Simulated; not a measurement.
# CsLiMoO4 (F-43m): from the cell to its phonons

Wanted: phonon frequencies of CsLiMoO4 (F-43m) and what follows from them.

Main program and level: unnamed code; DFT PBEsol, scalar-relativistic, plane waves, PAW; PAW set soft_1.

## (1) The starting structure

The structure is cubic, space group F-43m (No. 216). The conventional cell has a = 8.392 Å, b = 8.392 Å, c = 8.392 Å, α = 90.00°, β = 90.00°, γ = 90.00°. Nearest to Cs lie 12 O at 3.49 Å. Nearest to Li lie 4 O at 1.87 Å. Nearest to Mo lie 4 O at 1.76 Å. Nearest to O lie 1 Mo at 1.76 Å and 1 Li at 1.87 Å and 3 Cs at 3.49 Å. Farther neighbours and most contacts between anions are not listed.

Structure file:

```cif
data_structure
_symmetry_space_group_name_H-M 'F-43m'
_symmetry_Int_Tables_number 216
_cell_length_a 8.3921
_cell_length_b 8.3921
_cell_length_c 8.3921
_cell_angle_alpha 90.000
_cell_angle_beta 90.000
_cell_angle_gamma 90.000
_cell_volume 591.03
loop_
_atom_site_label
_atom_site_type_symbol
_atom_site_symmetry_multiplicity
_atom_site_Wyckoff_symbol
_atom_site_fract_x
_atom_site_fract_y
_atom_site_fract_z
_atom_site_occupancy
Cs1 Cs 4 c 0.25000 0.25000 0.25000 1
Li1 Li 4 b 0.50000 0.00000 0.00000 1
Mo1 Mo 4 d 0.25000 0.25000 0.75000 1
O1 O 16 e 0.87121 0.37121 0.12879 1
```

## (2) Bringing the structure to rest

The cell and atoms are relaxed, since residual forces and stress would shift the frequencies.

input.yaml reads:

```yaml
crystal:
  lattice:
    - [0.0, 4.19603097, 4.19603097]
    - [4.19603097, 0.0, 4.19603097]
    - [4.19603097, 4.19603097, 0.0]
  atoms:
    - { symbol: Cs, position: [0.75, 0.75, 0.75] }
    - { symbol: Li, position: [0.5, 0.5, 0.5] }
    - { symbol: Mo, position: [0.25, 0.25, 0.25] }
    - { symbol: O, position: [0.88636748, 0.37121084, 0.37121084] }
    - { symbol: O, position: [0.37121084, 0.37121084, 0.88636748] }
    - { symbol: O, position: [0.37121084, 0.88636748, 0.37121084] }
    - { symbol: O, position: [0.37121084, 0.37121084, 0.37121084] }
kpoints:
  mp_grid: { grid: [4, 4, 4] }
hamiltonian:
  xc: pbesol
  pseudopotentials: { kind: paw, paw: { folder: soft_1 }, xc_functional: pbe }
scf:
  occupations: { method: gaussian, width: 0.02 }
output:
  forces: true
  stress: true
  eigenvalues: true
  write_density: true
  write_potential: true
  elf: true
  volumetric_format: npy
relax:
  adjacent_minimum: "off"
  f_tol: 0.005
  max_steps: 80
  cell: { stress_tol: 0.05 }
```

The run is started by

```
dft run input.yaml --threads 4 --pin off --max-ram 8192MiB --backend cpu --events-out ev --progress --plain --runs-dir out
```

Numbers of over 12 decimals in the logs are rounded to 6 here.

Output:

```text
Engine: dft, x86_64-unknown-linux-gnu
Pseudopotentials: kind: paw
Pseudopotential: Cs, paw, valence charge 9, recommended cutoff 420 eV (normal), soft_1/Cs.paw
Pseudopotential: Li, paw, valence charge 3, recommended cutoff 420 eV (normal), soft_1/Li.paw
Pseudopotential: Mo, paw, valence charge 14, recommended cutoff 420 eV (normal), soft_1/Mo.paw
Pseudopotential: O, paw, valence charge 6, recommended cutoff 420 eV (normal), soft_1/O.paw
Functional definition: PBEsol
  exchange = pbesol_x
  correlation = pbesol_c
Crystal: 7 atoms, lattice volume = 147.756 Å³
Basis set: ecut = 420 eV, 2891 PW (Γ), exchange–correlation on 80×80×80 points (8 copies of the dense FFT grid, shifted against one another)
Bands: 32, of which v1, the nominal top of the filled ones, is band 25 counted from 1 (24 counted from 0)
Symmetry: 24 space group operations
Space group: F-43m (ITA 216), of the structure as read, at distance tolerance 5.3e-5 Å
k-points: 8 of 64 (time reversal used)
Non-local potential: Cs, projectors of the file, l = 0: 3, l = 1: 2, l = 2: 2, l = 3: 2
Non-local potential: Li, projectors of the file, l = 0: 3, l = 1: 2, l = 2: 1
Non-local potential: Mo, projectors of the file, l = 0: 3, l = 1: 2, l = 2: 2, l = 3: 1
Non-local potential: O, projectors of the file, l = 0: 2, l = 1: 2, l = 2: 1
PAW form: soft (Blöchl's): semilocal exchange-correlation on the pseudo side does not see the compensation charge
PAW frozen core: Cs, regenerated for the run's functional, and the local potential with it (the file was generated under x = pbe(κ = 0.804, μ = 0.219515), c = pbe(β = 0.066725))
PAW frozen core: Mo, regenerated for the run's functional, and the local potential with it (the file was generated under x = pbe(κ = 0.804, μ = 0.219515), c = pbe(β = 0.066725))
PAW frozen core: O, regenerated for the run's functional, and the local potential with it (the file was generated under x = pbe(κ = 0.804, μ = 0.219515), c = pbe(β = 0.066725))
PAW one-centre angular grid: Cs, 194 points (default); XC on 64 Gauss nodes
PAW one-centre angular grid: Li, 110 points (default); XC on 64 Gauss nodes
PAW one-centre angular grid: Mo, 590 points (default); XC on 64 Gauss nodes
PAW one-centre angular grid: O, 110 points (default); XC on 64 Gauss nodes
Initial density: superposition of atomic densities (chi_scale 0.1, normalization cell, long waves kept (reshape's long-wave potential 0.00 eV rms))
Initial wavefunctions: pseudopotential atomic-orbital guess
Functional: x = pbesol(κ = 0.804, μ = 0.123457), c = pbesol(β = 0.046)
SCF iter   1: F=—  HF=-12938.137103 eV  |F-HF|=—  |Δ(HF+E_count)|=         —  Δρ=7.39e-2  dr2=1.48e1  ethr=3.10e-3  ⟨swp⟩=6.0  Hψ=1100  notcnv=0
preconditioner: auto → Resta (q_TF=auto, 2.278 Å⁻¹)  ε∞=3.3  [insulator: Δε(μ)=4.641 eV  Ē_g=12.404 eV  σ=0.020 eV  W_gap=1.00  n_scr=26 (ndim 8)  ℏωp=18.8 eV  f_vac=0.105  D(μ)=0.00/eV (n_scr^D=0)  ε∞_Penn≈3.3]
SCF iter   2: F=—  HF=-12935.675075 eV  |F-HF|=—  |Δ(HF+E_count)|=    2.46e0  Δρ=5.53e-2  dr2=3.78e0  ethr=3.10e-3  ⟨swp⟩=3.5  Hψ=625  notcnv=0  defer=8
SCF iter   3: F=—  HF=-12935.038632 eV  |F-HF|=—  |Δ(HF+E_count)|=   6.36e-1  Δρ=1.81e-2  dr2=7.40e-1  ethr=3.10e-3  ⟨swp⟩=2.9  Hψ=542  notcnv=0  defer=10
SCF iter   4: F=—  HF=-12934.889189 eV  |F-HF|=—  |Δ(HF+E_count)|=   1.49e-1  Δρ=5.64e-3  dr2=7.43e-2  ethr=1.48e-3  ⟨swp⟩=2.9  Hψ=426  notcnv=0  defer=10
SCF iter   5: F=—  HF=-12934.894186 eV  |F-HF|=—  |Δ(HF+E_count)|=   5.00e-3  Δρ=1.84e-3  dr2=1.23e-2  ethr=1.49e-4  ⟨swp⟩=3.0  Hψ=506  notcnv=0  defer=8
SCF iter   6: F=—  HF=-12934.901647 eV  |F-HF|=—  |Δ(HF+E_count)|=   7.46e-3  Δρ=6.74e-4  dr2=1.33e-3  ethr=2.47e-5  ⟨swp⟩=3.8  Hψ=458  notcnv=0  defer=8
SCF iter   7: F=—  HF=-12934.903007 eV  |F-HF|=—  |Δ(HF+E_count)|=   1.36e-3  Δρ=1.29e-4  dr2=5.32e-5  ethr=2.66e-6  ⟨swp⟩=3.0  Hψ=419  notcnv=0  defer=8
SCF iter   8: F=—  HF=-12934.903267 eV  |F-HF|=—  |Δ(HF+E_count)|=   2.61e-4  Δρ=3.39e-5  dr2=2.73e-6  ethr=1.06e-7  ⟨swp⟩=2.0  Hψ=414  notcnv=0  defer=8
SCF iter   9: F=-12934.903277 eV  HF=-12934.903277 eV  |F-HF|=2.60e-7  |Δ(HF+E_count)|=   9.69e-6  Δρ=6.12e-6  dr2=6.11e-8  ethr=2.00e-10  ⟨swp⟩=14.1  Hψ=2124  notcnv=0
SCF 1 converged in 9 iterations: F = -12934.903277 eV  dr2 = 6.11e-8
  greatest PAW one-centre occupation: 1.000 electrons in one spin orbital (limit 2), on the Li atom at site 1 (counted from 0), in its partial waves of l = 0
relax step   1: F+E_penalty+E_count = -12934.90327737 eV  Δ(F+E_penalty+E_count) = +0.000e0 eV  max|allowed force component| = 5.260e-2 eV/Å  Δτ_max = 0.0000 Å  P = +0.342 GPa  Ω = 147.756 Å³  (9 SCF iters, dr2 threshold 1.00e-7 eV, accepted)
Crystal: 7 atoms, lattice volume = 148.134 Å³
Initial density: handed on by an earlier stage of this run
Initial wavefunctions: those handed on with the density
iter 1 solved again at ethr=5.56e-7 eV; its pass at ethr=3.10e-3 eV (dr2=2.78e-4 eV) is discarded
SCF iter   1: F=—  HF=-12934.903427 eV  |F-HF|=—  |Δ(HF+E_count)|=         —  Δρ=4.19e-4  dr2=2.25e-4  ethr=5.56e-7  ⟨swp⟩=2.0  Hψ=1134  notcnv=0
preconditioner: auto → Resta (q_TF=auto, 2.277 Å⁻¹)  ε∞=3.5  [insulator: Δε(μ)=4.459 eV  Ē_g=12.118 eV  σ=0.020 eV  W_gap=1.00  n_scr=26 (ndim 8)  ℏωp=19.3 eV  f_vac=0.199  D(μ)=0.00/eV (n_scr^D=0)  ε∞_Penn≈3.5]
SCF iter   2: F=—  HF=-12934.903399 eV  |F-HF|=—  |Δ(HF+E_count)|=   2.82e-5  Δρ=2.26e-4  dr2=8.18e-5  ethr=4.51e-7  ⟨swp⟩=2.0  Hψ=408  notcnv=0
SCF iter   3: F=—  HF=-12934.903387 eV  |F-HF|=—  |Δ(HF+E_count)|=   1.24e-5  Δρ=7.34e-5  dr2=9.44e-6  ethr=1.64e-7  ⟨swp⟩=2.5  Hψ=368  notcnv=0
SCF iter   4: F=—  HF=-12934.903386 eV  |F-HF|=—  |Δ(HF+E_count)|=   8.12e-7  Δρ=2.17e-5  dr2=1.64e-6  ethr=1.89e-8  ⟨swp⟩=2.0  Hψ=408  notcnv=0
SCF iter   5: F=-12934.903386 eV  HF=-12934.903386 eV  |F-HF|=1.19e-7  |Δ(HF+E_count)|=   2.11e-7  Δρ=5.83e-6  dr2=1.41e-7  ethr=5.84e-10  ⟨swp⟩=6.0  Hψ=1652  notcnv=0
SCF 2 converged in 5 iterations: F = -12934.903386 eV  dr2 = 1.41e-7
relax step   2: F+E_penalty+E_count = -12934.90338614 eV  Δ(F+E_penalty+E_count) = -1.088e-4 eV  max|allowed force component| = 1.267e-3 eV/Å  Δτ_max = 0.0006 Å  P = +0.060 GPa  Ω = 148.134 Å³  energy of the carried Pulay correction = -4.666e-4 eV  (5 SCF iters, dr2 threshold 2.92e-7 eV, accepted)
Crystal: 7 atoms, lattice volume = 148.328 Å³
iter 1 solved again at ethr=1.19e-7 eV; its pass at ethr=3.10e-3 eV (dr2=5.97e-5 eV) is discarded
SCF iter   1: F=—  HF=-12934.903198 eV  |F-HF|=—  |Δ(HF+E_count)|=         —  Δρ=1.50e-4  dr2=5.30e-5  ethr=1.19e-7  ⟨swp⟩=2.0  Hψ=1134  notcnv=0
preconditioner: auto → Resta (q_TF=auto, 2.276 Å⁻¹)  ε∞=3.5  [insulator: Δε(μ)=4.459 eV  Ē_g=12.116 eV  σ=0.020 eV  W_gap=1.00  n_scr=26 (ndim 8)  ℏωp=19.3 eV  f_vac=0.199  D(μ)=0.00/eV (n_scr^D=0)  ε∞_Penn≈3.5]
SCF iter   2: F=—  HF=-12934.903199 eV  |F-HF|=—  |Δ(HF+E_count)|=   1.06e-6  Δρ=1.14e-4  dr2=1.85e-5  ethr=1.06e-7  ⟨swp⟩=2.0  Hψ=350  notcnv=0
SCF iter   3: F=—  HF=-12934.903193 eV  |F-HF|=—  |Δ(HF+E_count)|=   5.90e-6  Δρ=3.34e-5  dr2=2.98e-6  ethr=3.70e-8  ⟨swp⟩=2.2  Hψ=354  notcnv=0
SCF iter   4: F=—  HF=-12934.903194 eV  |F-HF|=—  |Δ(HF+E_count)|=   9.13e-7  Δρ=6.76e-6  dr2=2.44e-7  ethr=5.95e-9  ⟨swp⟩=3.0  Hψ=474  notcnv=0
SCF iter   5: F=—  HF=-12934.903194 eV  |F-HF|=—  |Δ(HF+E_count)|=   1.28e-7  Δρ=2.22e-6  dr2=1.54e-8  ethr=4.88e-10  ⟨swp⟩=2.1  Hψ=362  notcnv=0
SCF iter   6: F=-12934.903194 eV  HF=-12934.903194 eV  |F-HF|=1.20e-9  |Δ(HF+E_count)|=   1.76e-8  Δρ=6.29e-7  dr2=8.52e-10  ethr=1.78e-11  ⟨swp⟩=8.0  Hψ=1504  notcnv=0
SCF 3 converged in 6 iterations: F = -12934.903194 eV  dr2 = 8.52e-10
relax step   3: F+E_penalty+E_count = -12934.90319450 eV  Δ(F+E_penalty+E_count) = +1.916e-4 eV  max|allowed force component| = 2.862e-3 eV/Å  Δτ_max = 0.0005 Å  P = +0.006 GPa  Ω = 148.328 Å³  energy of the carried Pulay correction = -7.056e-4 eV  (6 SCF iters, dr2 threshold 8.90e-9 eV, accepted)
Initial wavefunctions: pseudopotential atomic-orbital guess (no wavefunctions were taken with the density)
iter 1 solved again at ethr=1.37e-7 eV; its pass at ethr=3.10e-3 eV (dr2=6.87e-5 eV) is discarded
SCF iter   1: F=—  HF=-12934.903497 eV  |F-HF|=—  |Δ(HF+E_count)|=         —  Δρ=4.25e-5  dr2=9.24e-8  ethr=1.37e-7  ⟨swp⟩=3.0  Hψ=1829  notcnv=0
preconditioner: auto → Resta (q_TF=auto, 2.276 Å⁻¹)  ε∞=3.5  [insulator: Δε(μ)=4.462 eV  Ē_g=12.117 eV  σ=0.020 eV  W_gap=1.00  n_scr=26 (ndim 8)  ℏωp=19.3 eV  f_vac=0.199  D(μ)=0.00/eV (n_scr^D=0)  ε∞_Penn≈3.5]
SCF iter   2: F=—  HF=-12934.903631 eV  |F-HF|=—  |Δ(HF+E_count)|=   1.34e-4  Δρ=2.13e-5  dr2=2.59e-8  ethr=1.85e-10  ⟨swp⟩=3.0  Hψ=521  notcnv=0
SCF iter   3: F=—  HF=-12934.903676 eV  |F-HF|=—  |Δ(HF+E_count)|=   4.48e-5  Δρ=5.81e-6  dr2=2.13e-8  ethr=5.18e-11  ⟨swp⟩=2.9  Hψ=457  notcnv=0
SCF iter   4: F=—  HF=-12934.903679 eV  |F-HF|=—  |Δ(HF+E_count)|=   3.22e-6  Δρ=9.80e-7  dr2=3.21e-10  ethr=4.27e-11  ⟨swp⟩=2.0  Hψ=348  notcnv=0
SCF iter   5: F=-12934.903679 eV  HF=-12934.903679 eV  |F-HF|=3.62e-9  |Δ(HF+E_count)|=   7.57e-8  Δρ=2.10e-7  dr2=2.19e-11  ethr=1.00e-12  ⟨swp⟩=8.4  Hψ=1344  notcnv=0
SCF 4 converged in 5 iterations: F = -12934.903679 eV  dr2 = 2.19e-11
relax step   4: F+E_penalty+E_count = -12934.90367911 eV  Δ(F+E_penalty+E_count) = -4.846e-4 eV  max|allowed force component| = 2.821e-3 eV/Å  Δτ_max = 0.0000 Å  P = +0.015 GPa  Ω = 148.328 Å³  stress off target by 1.48e-2 GPa  SCF on the basis re-selected at this cell (its energy is not comparable with the rows above)  (5 SCF iters)
basis re-selected at this cell: Δ(F+E_penalty+E_count) = -4.846e-4 eV, ΔP = +0.009 GPa vs the last step (what re-selecting the basis moved, of the pressure what is left beyond the Pulay correction that the steps carried, after the strain that the cell walked since its last selection, with what the two solves' SCF thresholds leave and, on support functions, any second-order correction that the steps lacked; it is no m [...]
WARN: The input density's exchange-correlation potential varies sharply where the density is thin. Do not read a vacuum level from v_tot or v_xc, or from such a field of the output density. On a cell that repeats whose density bears no net charge and no dipole along the vacuum's axis use v_es (v_loc + v_h of the components); under efield.dipole_correction with no amplitude use v_es + v_field, which holds any external [...]
SCF converged after 5 iterations
Free energy (F): -12934.903679 eV
Harris-Foulkes:  -12934.903679 eV  (|F-HF|=3.62e-9)
Internal energy: -12934.903679 eV  (E = F + TS)
E sigma→0 (E₀):  -12934.903679 eV
Fermi energy:    4.182037 eV
--- Per-component energies (eV) ---
  E_band       = -551.697938
  E_kinetic    = 1252.428382
  E_local      = -4799.078075  (includes V_loc(G=0)·N_el)
  E_nonlocal   = 362.113950
  E_hartree    = 1858.645621
  E_xc         = -643.175660
  E_vxc        = -728.308822  (∫ρ·V_xc dr)
  E_paw        = -8779.721635  (= ΣΔE_a)
  E_vpaw       = -356.147905  (= ΣTr[D̂ρ^β])
  E_aug_tail   = 0.003297  (compensation charges beyond the density's cutoff)
  E_ewald      = -2186.614175
  E_core_change = 0.494616  (= ΣΔE_core)
  E_smearing   = -0.000000  (= −TS)
  E_closure    = -0.000000  (closes the sum)
  Σ components = -12934.903679   (vs F -12934.903679, Δ=0.00e0)
--- Forces (eV/Å), atoms counted from 1 ---
  atom   1  Cs    -0.00000000     0.00000000     0.00000000
  atom   2  Li    -0.00000000    -0.00000000    -0.00000000
  atom   3  Mo     0.00000000    -0.00000000    -0.00000000
  atom   4  O     -0.00282099     0.00282099     0.00282099
  atom   5  O      0.00282099     0.00282099    -0.00282099
  atom   6  O      0.00282099    -0.00282099     0.00282099
  atom   7  O     -0.00282099    -0.00282099    -0.00282099
  max |Σ_I F_I| component: 1.22e-16 eV/Å
--- Stress (GPa, compression-positive) ---
        0.014810      -0.000000      -0.000000
       -0.000000       0.014810       0.000000
       -0.000000       0.000000       0.014810
  P = ⅓ Tr σ = 0.0148 GPa (0.148 kbar)
--- Band table (eV; the first three rows and the last of 8) ---
  k-point 0: bands = [... 21 lower, 0.6925, 1.9463, 1.9463, 1.9463, 6.5939, 6.5939, 6.6376, 8.7397, ... 3 higher]
  k-point 1: bands = [... 21 lower, 0.8982, 1.7671, 1.7671, 1.9487, 6.6782, 6.6782, 7.2870, 8.3521, ... 3 higher]
  k-point 2: bands = [... 21 lower, 1.1224, 1.4770, 1.4770, 1.9511, 6.7708, 6.7708, 7.8392, 8.5533, ... 3 higher]
  k-point 7: bands = [... 21 lower, 1.3704, 1.5740, 1.6356, 1.6515, 6.5471, 6.9259, 7.9160, 8.4541, ... 3 higher]
--- Relaxed structure (3 steps of the walk, 3 accepted, 1 SCFs on fresh bases) ---
  F+E_penalty+E_count = -12934.90367911 eV   max|allowed force component| = 2.821e-3 eV/Å   (the final SCF, on the basis selected at the relaxed cell)
  cell:  # Å, volume = 148.3279 Å³
    - [0, 4.201435, 4.201435]
    - [4.201435, 0, 4.201435]
    - [4.201435, 4.201435, 0]
  atoms:
    - { symbol: Cs, position: [0.750000, 0.750000, 0.750000] }
    - { symbol: Li, position: [0.5, 0.5, 0.5] }
    - { symbol: Mo, position: [0.25, 0.25, 0.25] }
    - { symbol: O, position: [0.886361, 0.371213, 0.371213] }
    - { symbol: O, position: [0.371213, 0.371213, 0.886361] }
    - { symbol: O, position: [0.371213, 0.886361, 0.371213] }
    - { symbol: O, position: [0.371213, 0.371213, 0.371213] }
```

Elapsed: 17 s, on 4 threads of Intel Xeon at 2.50GHz (Skylake/Cascade Lake), shared host; peak memory 0.5 GiB; 42 s of CPU time.

The steps of the relaxation:

```tsv
step	energy less that of the first step (eV)	largest force component (eV/Å)	pressure (GPa)	volume (Å³)
1	0.0000	0.0526	0.34	147.76
2	-0.0001	0.0013	0.06	148.13
3	0.0001	0.0029	0.01	148.33
4*	-0.0004	0.0028	0.01	148.33
```

Relaxation steps marked * repeat the geometry before them on a plane-wave basis chosen anew for their cell, so energy and pressure can jump there.

Forces are held to the 24 operations that the run works with; a distortion that breaks them can't arise in this run.

```tsv
conventional cell, symmetrised	before	after	change
a (Å)	8.392	8.403	+0.1 %
b (Å)	8.392	8.403	+0.1 %
c (Å)	8.392	8.403	+0.1 %
volume (Å³/atom)	21.11	21.19	+0.4 %
```

Final coordinates:

```cif
data_structure
_symmetry_space_group_name_H-M 'P 1'
_symmetry_Int_Tables_number 1
_cell_length_a 5.9417
_cell_length_b 5.9417
_cell_length_c 5.9417
_cell_angle_alpha 60.000
_cell_angle_beta 60.000
_cell_angle_gamma 60.000
_cell_volume 148.33
loop_
_atom_site_label
_atom_site_type_symbol
_atom_site_fract_x
_atom_site_fract_y
_atom_site_fract_z
_atom_site_occupancy
Cs1 Cs 0.75000 0.75000 0.75000 1
Li2 Li 0.50000 0.50000 0.50000 1
Mo3 Mo 0.25000 0.25000 0.25000 1
O4 O 0.88636 0.37121 0.37121 1
O5 O 0.37121 0.37121 0.88636 1
O6 O 0.37121 0.88636 0.37121 1
O7 O 0.37121 0.37121 0.37121 1
```

Numbers from this step:

```
pressure           : 0.01481 GPa
gap on the k-mesh  : 4.462 eV
volume per atom    : 21.19 Å³
direct gap on mesh : 4.648 eV
```

ELF in the ac plane of the conventional cell at fractional y = 0.250, with atoms of Cs and Mo within 0.2 Å of it. It is the smooth field of the valence electrons, not physical close to the nuclei.

Ten even steps from '_' (0.01) to '@' (0.88), each cell a mean:
```
__::----::..__..::--::..________________________
..==++++==....::++**++::______..::====--::______
::++**++--....::==****--____..++%%@@@@%%##--____
..==++----====----==++::____==%%@@@@@@@@@@##::__
__::::::++####**--::::..__..**@@@@##**%%@@%%--__
__....::####**##==....____..##@@%%--::**@@@@==__
__....::**######==......__..##@@@@++--##@@@@==__
..--==--==**##++----==::__..**@@@@@@%%@@@@%%::__
..==**++--::::::--++++--____--##@@@@@@@@%%++..__
::++****==....::++**++--______--**####**==..____
..--++==--....::==++==::________........________
__..::....______..::..__________________________
__________________________::----::..__..::--::..
______..::====--::______..==++++==....::++**++::
____..++%%@@@@%%##--____::++**++--....::==****--
____==%%@@@@@@@@@@##::__..==++----====----==++::
__..**@@@@##**%%@@%%--____::::::++####**--::::..
__..##@@%%--::**@@@@==____....::####**##==....__
__..##@@@@++--##@@@@==____....::**######==......
__..**@@@@@@%%@@@@%%::__..--==--==**##++----==::
____--##@@@@@@@@%%++..__..==**++--::::::--++++--
______--**####**==..____::++****==....::++**++--
________........________..--++==--....::==++==::
__________________________..::....______..::..__
```
Columns run along a (8.4 Å), rows up along c (8.4 Å), edges of the conventional cell, whose origin can differ from the input's. Atoms in or near the plane, at fractional coordinates: Cs at (0.25, 0.25), Cs at (0.75, 0.75), Mo at (0.75, 0.25), Mo at (0.25, 0.75).

(Part 1 of 2 ends here.)

[Logs are printed without paths, hosts, clocks, repeated set-up lines and the standing remarks that a program may print on its own settings, such as how far it seeks lower states.]

[Hosts, paths, dates, database ids (printed as entryN), source tags and the programs' standing remarks are cut or masked in the printed files.]
